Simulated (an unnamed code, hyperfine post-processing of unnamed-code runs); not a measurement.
# A contact shift by hand: 19F in VF4

A spin-polarised calculation (DFT, PBEsol+U, plane-wave PAW, default files (PAW set soft_2), collinear spin, scalar-relativistic; the unnamed code) with all V moments parallel (S = 0.5 each) puts a spin density ρ↑ − ρ↓ of -0.00852 e/Å³, counted along the moments, at one F nucleus (bonded to 1 V at 1.73 Å). Take g = 2, spin-only moments and Θ = 0 K (a pure Curie law); γ/2π of 19F is 40.0776 MHz/T.

**Task.** Find the contact field, the hyperfine constant and the contact shift at 330 K and 290 K, supposing that the crystal is a paramagnet with these local moments at both.

1. A spin density ρ_s carries a moment density μB ρ_s, and the contact field is B_c = (2μ₀/3) μB ρ_s. For 1 e/Å³ that is 7.769 T, so B_c = -0.06619 T.

2. With H = A S·I summed over the ions, A = γB_c/(2πS) = 40.0776 × −0.06619 / 0.5 = -5.31 MHz.

3. In a field B0 the paramagnet reaches only a fraction of saturation, M/M_sat = g μB (S + 1) B0 / [3 k_B (T − Θ)]. At 330 K this is 2.0355e-03 per tesla, or 2.38 % at 11.7 T.

4. The shift is that fraction of B_c over B0, so B0 drops out: δ = -0.06619 × 2.0355e-03 × 10⁶ = -135 ppm at 330 K.

5. At 290 K it scales by (330 − Θ)/(290 − Θ) = 1.138, to -153 ppm.

6. The sign says that the spin at the nucleus is opposite to the V moments. Over this level and the 2 others of the session's ladder with the same moment and an open gap (any hybrids aside), the field runs from -0.0662 to -0.0102 T. The valence electrons alone give -0.722 T; the rest is the cores' response, which is the less certain part. Orbital and pseudocontact parts are not included.

Run time: 7.9 s on 4 threads of Arm Neoverse V2, shared host (unnamed code, SCF and fields at the nuclei, PBEsol+U, spin-polarised, VF4, 10 atoms, k-mesh 5×3×7, cutoff 420 eV).

[Hosts, paths, dates, database ids (printed as entryN), source tags and the programs' standing remarks are cut or masked in the printed files.]
